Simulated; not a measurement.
## CuSbS2 (Chalcostibite): how G0W0 depends on its starting point

One-shot GW is not self-consistent; how far does the start matter for CuSbS2 (Chalcostibite)?

Program: an electronic-structure code. Level of theory: G0W0 on several functionals, plane waves, PAW. Results are calculated unless marked as measured.

In doubt: one-shot GW on d or f shells is unsure, so the values of those runs are not to be relied on.

## 1. Starting point

The structure is orthorhombic, space group Pnma (No. 62). The conventional cell has a = 6.016 Å, b = 3.797 Å, c = 14.499 Å, α = 90.00°, β = 90.00°, γ = 90.00°. Nearest to Cu lie 4 S at 2.27 to 2.32 Å. Nearest to Sb lie 5 S at 2.45 to 3.13 Å. Nearest to S lie 2 Cu at 2.32 Å and 3 Sb at 2.45 to 3.13 Å. Nearest to S lie 2 Cu at 2.27 to 2.32 Å and 2 Sb at 2.59 Å. Farther neighbours and most contacts between anions are not listed.

The cell and positions come from the Crystallography Open Database and are kept as given unless a step says otherwise. Spin-orbit coupling is left out unless a step names it.

## 2. G0W0 on LDA

Now the one-shot GW correction: screening in the RPA, then the self-energy of the levels asked for. This step takes PAW set soft_1 files.

This step: G0W0 on LDA, plane waves, PAW; PAW set soft_1.

Input file input.yaml:

```yaml
crystal:
  lattice:
    - [6.016, 0.0, 0.0]
    - [0.0, 3.7968, 0.0]
    - [0.0, 0.0, 14.499]
  atoms:
    - { symbol: Cu, position: [0.7463, 0.75, 0.1721] }
    - { symbol: Cu, position: [0.7537, 0.25, 0.6721] }
    - { symbol: Cu, position: [0.2463, 0.75, 0.3279] }
    - { symbol: Cu, position: [0.2537, 0.25, 0.8279] }
    - { symbol: Sb, position: [0.2245, 0.25, 0.0636] }
    - { symbol: Sb, position: [0.2755, 0.75, 0.5636] }
    - { symbol: Sb, position: [0.7245, 0.25, 0.4364] }
    - { symbol: Sb, position: [0.7755, 0.75, 0.9364] }
    - { symbol: S, position: [0.624, 0.25, 0.096] }
    - { symbol: S, position: [0.876, 0.75, 0.596] }
    - { symbol: S, position: [0.124, 0.25, 0.404] }
    - { symbol: S, position: [0.376, 0.75, 0.904] }
    - { symbol: S, position: [0.131, 0.75, 0.1787] }
    - { symbol: S, position: [0.369, 0.25, 0.6787] }
    - { symbol: S, position: [0.631, 0.75, 0.3213] }
    - { symbol: S, position: [0.869, 0.25, 0.8213] }
kpoints:
  mp_grid: { grid: [2, 4, 2] }
hamiltonian:
  xc: lda
  pseudopotentials: { kind: paw, paw: { folder: soft_1 }, xc_functional: pbe }
scf:
  occupations: { method: fixed }
gw:
  n_empty_bands: 988
  ecut_chi: 120.0
  qp_bands: [v4, c4]
  qp_kpoints: band_edges
  screening: { model: contour_deformation }
```

Started as:

```console
> dft run input.yaml --threads 3 --pin off --max-ram 92160MiB --backend cuda --events-out ev --progress --plain --runs-dir out --devices 1 --max-vram 13GiB
```

Numbers of over 12 decimals in the logs are rounded to 6 here.

Output:

```text
GPUs: using 1 of 1 available (devices: 1).
Engine: dft, x86_64-unknown-linux-gnu
Pseudopotentials: kind: paw
Pseudopotential: Cu, paw, valence charge 19, recommended cutoff 420 eV (normal), soft_1/Cu.paw
Pseudopotential: Sb, paw, valence charge 15, recommended cutoff 420 eV (normal), soft_1/Sb.paw
Pseudopotential: S, paw, valence charge 6, recommended cutoff 420 eV (normal), soft_1/S.paw
Functional definition: SPW92
  exchange = slater_x
  correlation = pw_c
device memory: the entry about to start is reckoned to put 5.0 GiB on a device that reports 36.7 GiB free (of which the cap on the GPU budget leaves the run 13.0 GiB)
GPU FFT provider: cuFFT
GPU libraries: cuBLAS 13.8.2, cuFFT 12.4.0, cuSOLVER 12.3.4
Crystal: 16 atoms, lattice volume = 331.180 Å³
Basis set: ecut = 420 eV, 6481 PW (Γ)
Bands: 111, of which v1, the nominal top of the filled ones, is band 92 counted from 1 (91 counted from 0)
Symmetry: 8 space group operations
Space group: Pnma (ITA 62), of the structure as read, at distance tolerance 6.9e-5 Å
k-points: 12 of 16
Non-local potential: Cu, projectors of the file, l = 0: 3, l = 1: 2, l = 2: 3, l = 3: 1
Non-local potential: Sb, projectors of the file, l = 0: 2, l = 1: 2, l = 2: 2, l = 3: 1
Non-local potential: S, projectors of the file, l = 0: 2, l = 1: 2, l = 2: 1
PAW form: soft (Blöchl's): semilocal exchange-correlation on the pseudo side does not see the compensation charge
PAW frozen core: Cu, regenerated for the run's functional, and the local potential with it (the file was generated under x = pbe(κ = 0.804, μ = 0.219515), c = pbe(β = 0.066725))
PAW frozen core: Sb, regenerated for the run's functional, and the local potential with it (the file was generated under x = pbe(κ = 0.804, μ = 0.219515), c = pbe(β = 0.066725))
PAW frozen core: S, regenerated for the run's functional, and the local potential with it (the file was generated under x = pbe(κ = 0.804, μ = 0.219515), c = pbe(β = 0.066725))
PAW one-centre angular grid: Cu, 590 points (default); XC on 64 Gauss nodes
PAW one-centre angular grid: Sb, 590 points (default); XC on 64 Gauss nodes
PAW one-centre angular grid: S, 110 points (default); XC on 64 Gauss nodes
Initial density: superposition of atomic densities (chi_scale 0.1, normalization cell, long waves kept (reshape's long-wave potential 0.02 eV rms))
Initial wavefunctions: pseudopotential atomic-orbital guess
GPU buffer pool allocated for 121500 grid points (all kernels)
GPU transforms: local potential and band sums: pruned to the plane-wave sphere, on 45×25×100
Functional: x = slater, c = lda
SCF iter   1: F=—  HF=-58528.195436 eV  |F-HF|=—  |Δ(HF+E_count)|=         —  Δρ=3.14e-2  dr2=4.95e0  ethr=3.10e-3  ⟨swp⟩=5.1  Hψ=4514  notcnv=0  defer=193
preconditioner: auto → Resta (q_TF=auto, 2.474 Å⁻¹)  ε∞=7.6  [insulator: Δε(μ)=1.128 eV  Ē_g=8.421 eV  n_scr=92 (ndim 8)  ℏωp=21.6 eV  f_vac=0.012  ε∞_Penn≈7.6]
SCF iter   2: F=—  HF=-58527.323341 eV  |F-HF|=—  |Δ(HF+E_count)|=   8.72e-1  Δρ=1.71e-2  dr2=1.25e0  ethr=2.69e-3  ⟨swp⟩=2.0  Hψ=1569  notcnv=0  defer=195
SCF iter   3: F=—  HF=-58527.279035 eV  |F-HF|=—  |Δ(HF+E_count)|=   4.43e-2  Δρ=2.54e-2  dr2=1.37e0  ethr=6.80e-4  ⟨swp⟩=3.2  Hψ=1951  notcnv=0  defer=199
SCF iter   4: F=—  HF=-58527.162476 eV  |F-HF|=—  |Δ(HF+E_count)|=   1.17e-1  Δρ=1.38e-2  dr2=3.98e-1  ethr=6.80e-4  ⟨swp⟩=2.0  Hψ=2636  notcnv=0  defer=194
SCF iter   5: F=—  HF=-58527.088588 eV  |F-HF|=—  |Δ(HF+E_count)|=   7.39e-2  Δρ=6.35e-3  dr2=8.88e-2  ethr=2.16e-4  ⟨swp⟩=2.0  Hψ=1482  notcnv=0  defer=199
SCF iter   6: F=—  HF=-58527.076091 eV  |F-HF|=—  |Δ(HF+E_count)|=   1.25e-2  Δρ=2.20e-3  dr2=1.20e-2  ethr=4.82e-5  ⟨swp⟩=2.0  Hψ=1482  notcnv=0  defer=199
SCF iter   7: F=—  HF=-58527.074589 eV  |F-HF|=—  |Δ(HF+E_count)|=   1.50e-3  Δρ=1.79e-4  dr2=1.37e-4  ethr=6.54e-6  ⟨swp⟩=2.0  Hψ=1566  notcnv=0  defer=200
SCF iter   8: F=—  HF=-58527.074595 eV  |F-HF|=—  |Δ(HF+E_count)|=   5.74e-6  Δρ=1.27e-4  dr2=4.79e-5  ethr=7.43e-8  ⟨swp⟩=2.7  Hψ=1914  notcnv=0  defer=165
SCF iter   9: F=—  HF=-58527.074590 eV  |F-HF|=—  |Δ(HF+E_count)|=   4.91e-6  Δρ=1.92e-5  dr2=1.92e-6  ethr=2.60e-8  ⟨swp⟩=2.0  Hψ=1770  notcnv=0  defer=162
SCF iter  10: F=—  HF=-58527.074590 eV  |F-HF|=—  |Δ(HF+E_count)|=   2.22e-8  Δρ=7.65e-6  dr2=2.05e-7  ethr=1.04e-9  ⟨swp⟩=2.0  Hψ=1811  notcnv=0  defer=162
SCF iter  11: F=-58527.074590 eV  HF=-58527.074590 eV  |F-HF|=2.33e-9  |Δ(HF+E_count)|=   1.53e-8  Δρ=1.82e-6  dr2=1.33e-8  ethr=5.43e-11  ⟨swp⟩=13.3  Hψ=6144  notcnv=0
SCF 1 converged in 11 iterations: F = -58527.074590 eV  dr2 = 1.33e-8
  greatest PAW one-centre occupation: 1.000 electrons in one spin orbital (limit 2), on the Cu atom at site 3 (counted from 0), in its partial waves of l = 0
device memory: the entry about to start is reckoned to put 5.9 GiB (of the 6.1 GiB reckoned in all, the device holds 0.2 GiB already) on a device that reports 36.5 GiB free (of which the cap on the GPU budget leaves the run 12.8 GiB)
NSCF: frozen V_eff on 12 k-points
the band table was solved once the SCF had ended and its energy, with any forces and stress, was formed, with the checks that follow a solve (5374 applications of the Hamiltonian). They found nothing against the state; the energy, forces and stress were not computed again (output.eigenvalues in the input reference)
device memory: the entry about to start is reckoned to put 10.3 GiB on a device that reports 36.7 GiB free (of which the cap on the GPU budget leaves the run 13.0 GiB)
NSCF: frozen V_eff on 12 k-points
G₀W₀ screening: q 1/12
[... further progress lines ...]
SCF converged after 11 iterations
Free energy (F): -58527.074590 eV
Harris-Foulkes:  -58527.074590 eV  (|F-HF|=2.33e-9)
Internal energy: -58527.074590 eV  (E = F + TS)
E sigma→0 (E₀):  -58527.074590 eV
Fermi energy:    8.604307 eV
--- Per-component energies (eV) ---
  E_band       = -2672.114419
  E_kinetic    = 2543.254384
  E_local      = -32196.889629  (includes V_loc(G=0)·N_el)
  E_nonlocal   = 5448.614724
  E_hartree    = 13703.092700
  E_xc         = -1373.341746
  E_vxc        = -1382.721321  (∫ρ·V_xc dr)
  E_paw        = -29177.998386  (= ΣΔE_a)
  E_vpaw       = -4490.570911  (= ΣTr[D̂ρ^β])
  E_aug_tail   = 0.003852  (compensation charges beyond the density's cutoff)
  E_ewald      = -17479.069958
  E_core_change = 5.259468  (= ΣΔE_core)
  E_smearing   = -0.000000  (= −TS)
  E_closure    = -0.000000  (closes the sum)
  Σ components = -58527.074590   (vs F -58527.074590, Δ=0.00e0)
--- Band table (eV; the first three rows and the last of 12) ---
  k-point 0: bands = [... 88 lower, 8.4284, 8.4798, 8.4997, 8.6043, 9.5728, 9.8448, 9.9249, 10.2197, ... 15 higher]
  k-point 1: bands = [... 88 lower, 8.5252, 8.5252, 8.5672, 8.5672, 9.7027, 9.7027, 10.0594, 10.0594, ... 15 higher]
  k-point 2: bands = [... 88 lower, 7.9220, 8.0256, 8.0653, 8.3735, 9.9383, 10.1796, 10.6348, 10.8946, ... 15 higher]
  k-point 11: bands = [... 88 lower, 7.8144, 7.8144, 7.8144, 7.8144, 9.4138, 9.4138, 9.4138, 9.4138, ... 15 higher]
--- G₀W₀: contour deformation, 8 samples at zero and on the imaginary axis and 1 off it, 16 q-points, 988 empty bands' worth ---
  eigenvalues of the whole cell's RPA ε∞ on this k-mesh (on a slab, of 1 + 4πα/V) = 11.3521, 14.4674, 18.0085; static W/v taken at q = 0 is 0.071590
  gw.qp_kpoints: band_edges: 12 of 12 stored k-points solved, in 1 pass; an edge of the gap read off the rows below is read off those points alone
    ik  band        ε_KS         Σx   Σc(E_QP)       V_xc       Z   E_QP_lin       E_QP  E_QP is
     0    89      8.4284   -32.0143     4.7733   -27.1827  0.6852     8.3701     8.3702  root
     0    90      8.4798   -27.9109     3.7074   -24.1369  0.6997     8.4131     8.4133  root
     0    91      8.4997   -31.2885     4.7447   -26.4603  0.6889     8.4160     8.4162  root
     0    92      8.6043   -31.3936     4.4399   -26.9024  0.6927     8.5529     8.5530  root
     0    93      9.5728   -10.5450    -3.5057   -14.3761  0.7570     9.9005     9.8981  root
     0    94      9.8448   -11.1353    -3.4043   -14.8632  0.7524    10.1711    10.1683  root
     0    95      9.9249   -10.2360    -3.8289   -14.4174  0.7470    10.2822    10.2774  root
     0    96     10.2197   -10.0709    -3.8970   -14.3171  0.7375    10.5688    10.5689  root
     1    89      8.5252   -31.8482     4.8149   -26.9511  0.6881     8.4428     8.4430  root
     1    90      8.5252   -31.8482     4.8149   -26.9511  0.6881     8.4428     8.4430  root
     1    91      8.5672   -28.9276     3.8320   -25.0410  0.6985     8.5125     8.5126  root
     1    92      8.5672   -28.9276     3.8320   -25.0410  0.6985     8.5125     8.5126  root
     1    93      9.7027   -10.4835    -3.6200   -14.4433  0.7542    10.0455    10.0426  root
     1    94      9.7027   -10.4835    -3.6200   -14.4433  0.7542    10.0455    10.0426  root
     1    95     10.0594   -10.3413    -3.7231   -14.4019  0.7462    10.3993    10.3968  root
     1    96     10.0594   -10.3413    -3.7231   -14.4019  0.7462    10.3993    10.3968  root
     2    89      7.9220   -29.4636     4.3817   -25.0137  0.6839     7.8537     7.8539  root
     2    90      8.0256   -31.1885     4.9776   -26.1265  0.6769     7.9409     7.9412  root
     2    91      8.0653   -30.7739     4.6128   -26.0968  0.6826     8.0009     8.0011  root
     2    92      8.3735   -31.1625     4.4144   -26.7037  0.6904     8.3291     8.3292  root
     2    93      9.9383   -11.2490    -3.4383   -15.0469  0.7522    10.3009    10.2979  root
     2    94     10.1796   -11.7192    -3.3534   -15.4097  0.7488    10.5195    10.5167  root
     2    95     10.6348   -11.4711    -3.6863   -15.4921  0.7304    10.9731    10.9695  root
     2    96     10.8946   -11.7021    -3.8313   -15.9291  0.7326    11.2955    11.2903  root
[...]
11    89      7.8144   -33.2963     5.5948   -27.6472  0.6617     7.7601     7.7603  root
    11    90      7.8144   -33.2963     5.5948   -27.6472  0.6617     7.7601     7.7603  root
    11    91      7.8144   -33.2963     5.5948   -27.6472  0.6617     7.7601     7.7603  root
    11    92      7.8144   -33.2963     5.5948   -27.6472  0.6617     7.7601     7.7603  root
    11    93      9.4138   -11.8341    -3.2020   -15.3673  0.7529     9.7472     9.7450  root
    11    94      9.4138   -11.8341    -3.2020   -15.3673  0.7529     9.7472     9.7450  root
    11    95      9.4138   -11.8341    -3.2020   -15.3673  0.7529     9.7472     9.7450  root
    11    96      9.4138   -11.8341    -3.2020   -15.3673  0.7529     9.7472     9.7450  root
```

Wall time 93 s (1 × NVIDIA H100 80GB HBM3 (shared by 6 runs) with 3 threads of AMD EPYC 7R13 (Zen 3), shared host); peak memory 4.7 GiB; 2.6 min of CPU time.

This step gave:

```
bands summed                                 : 1080
RPA ε∞ on this mesh (eigenvalues)            : 11.35, 14.47, 18.01
plane waves in the screening matrix          : 1021
q-points in the mesh                         : 16
G0W0 gap on the mesh                         : 1.192 eV
k of the valence top                         : 0, 0, 0
k of the conduction bottom                   : -0.5, -0.5, -0.5
starting gap on the mesh                     : 0.8095 eV
Z at the valence top                         : 0.6927
Z at the conduction bottom                   : 0.7529
least direct G0W0 gap on the computed points : 1.345 eV
```

The gap on the mesh goes from 0.81 eV to 1.19 eV, a correction of +0.38 eV. Between the two edge states, bare exchange in place of the xc potential would open the gap by 8.02 eV, and correlation takes back 7.64 eV.

(Part 1 of 2 ends here.)

[Paths, hosts, dates, memory and timing lines, banners, echoed tables and standing remarks are left out of the program output.]

[Logs are printed without paths, hosts, clocks, repeated set-up lines and the standing remarks that a program may print on its own settings, such as how far it seeks lower states.]

[Runs of the session that timed out or met a known fault of the program may be left out.]

[Cells called generated may have been cut or substituted from an entry of the Crystallography Open Database or the Materials Project.]

[Hosts, paths, dates, database ids (printed as entryN), source tags and the programs' standing remarks are cut or masked in the printed files.]
